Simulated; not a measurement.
Planning a run of the program on B2O3 (P3_121). The input:

```yaml
crystal:
  lattice:
    - [4.3358, 0.0, 0.0]
    - [-2.1679, 3.7549129457, 0.0]
    - [0.0, 0.0, 8.3397]
  atoms:
    - { symbol: B, position: [0.3954, 0.2299, 0.2244] }
    - { symbol: B, position: [0.7701, 0.1655, 0.5577333333] }
    - { symbol: B, position: [0.8345, 0.6046, 0.8910666667] }
    - { symbol: B, position: [0.2299, 0.3954, 0.7756] }
    - { symbol: B, position: [0.1655, 0.7701, 0.4422666667] }
    - { symbol: B, position: [0.6046, 0.8345, 0.1089333333] }
    - { symbol: O, position: [0.6009, 0.1477, 0.1282] }
    - { symbol: O, position: [0.8523, 0.4532, 0.4615333333] }
    - { symbol: O, position: [0.5468, 0.3991, 0.7948666667] }
    - { symbol: O, position: [0.1477, 0.6009, 0.8718] }
    - { symbol: O, position: [0.4532, 0.8523, 0.5384666667] }
    - { symbol: O, position: [0.3991, 0.5468, 0.2051333333] }
    - { symbol: O, position: [0.1607, 0.0, 0.3333333333] }
    - { symbol: O, position: [0.0, 0.1607, 0.6666666667] }
    - { symbol: O, position: [0.8393, 0.8393, 0.0] }
kpoints:
  mp_grid: { grid: [6, 6, 2] }
  band_path:
    path:
      - [0.0, 0.0, 0.0]
      - [0.5, 0.0, 0.0]
      - [0.33333333, 0.33333333, 0.0]
      - [0.0, 0.0, 0.5]
      - [0.5, 0.0, 0.5]
      - [0.33333333, 0.33333333, 0.5]
      - [0.233333331, 0.233333331, 0.5]
      - [0.0, 0.0, 0.45]
    npoints: 1
hamiltonian:
  xc: pbe0
  pseudopotentials: { kind: paw, paw: { folder: soft_1 } }
scf:
  occupations: { method: fixed }
  n_extra_bands: 9
output:
  eigenvalues: true
```

```sh
dft run input.yaml --threads 3 --pin off --max-ram 92160MiB --backend cuda --events-out ev --progress --plain --runs-dir out --devices 1 --max-vram 13GiB
```

Question: How long will it take on 1 × NVIDIA H100 80GB HBM3 (shared by 6 runs) with 3 threads of AMD EPYC 7R13 (Zen 3), shared host, and how much memory?

It took 48 s; on shared hardware allow 24 s to 97 s. Peak host memory was 1.6 GiB. The sizes that set the cost: 2685 plane waves a state, 14 irreducible k points and 15 SCF cycles.

Exact exchange couples every pair of k points and filled bands, so it costs far more than a semilocal run.

[Paths, hosts, dates, memory and timing lines, banners, echoed tables and standing remarks are left out of the program output.]

[Logs are printed without paths, hosts, clocks, repeated set-up lines and the standing remarks that a program may print on its own settings, such as how far it seeks lower states.]

[Runs of the session that timed out or met a known fault of the program may be left out.]

[Cells called generated may have been cut or substituted from an entry of the Crystallography Open Database or the Materials Project.]

[Hosts, paths, dates, database ids (printed as entryN), source tags and the programs' standing remarks are cut or masked in the printed files.]
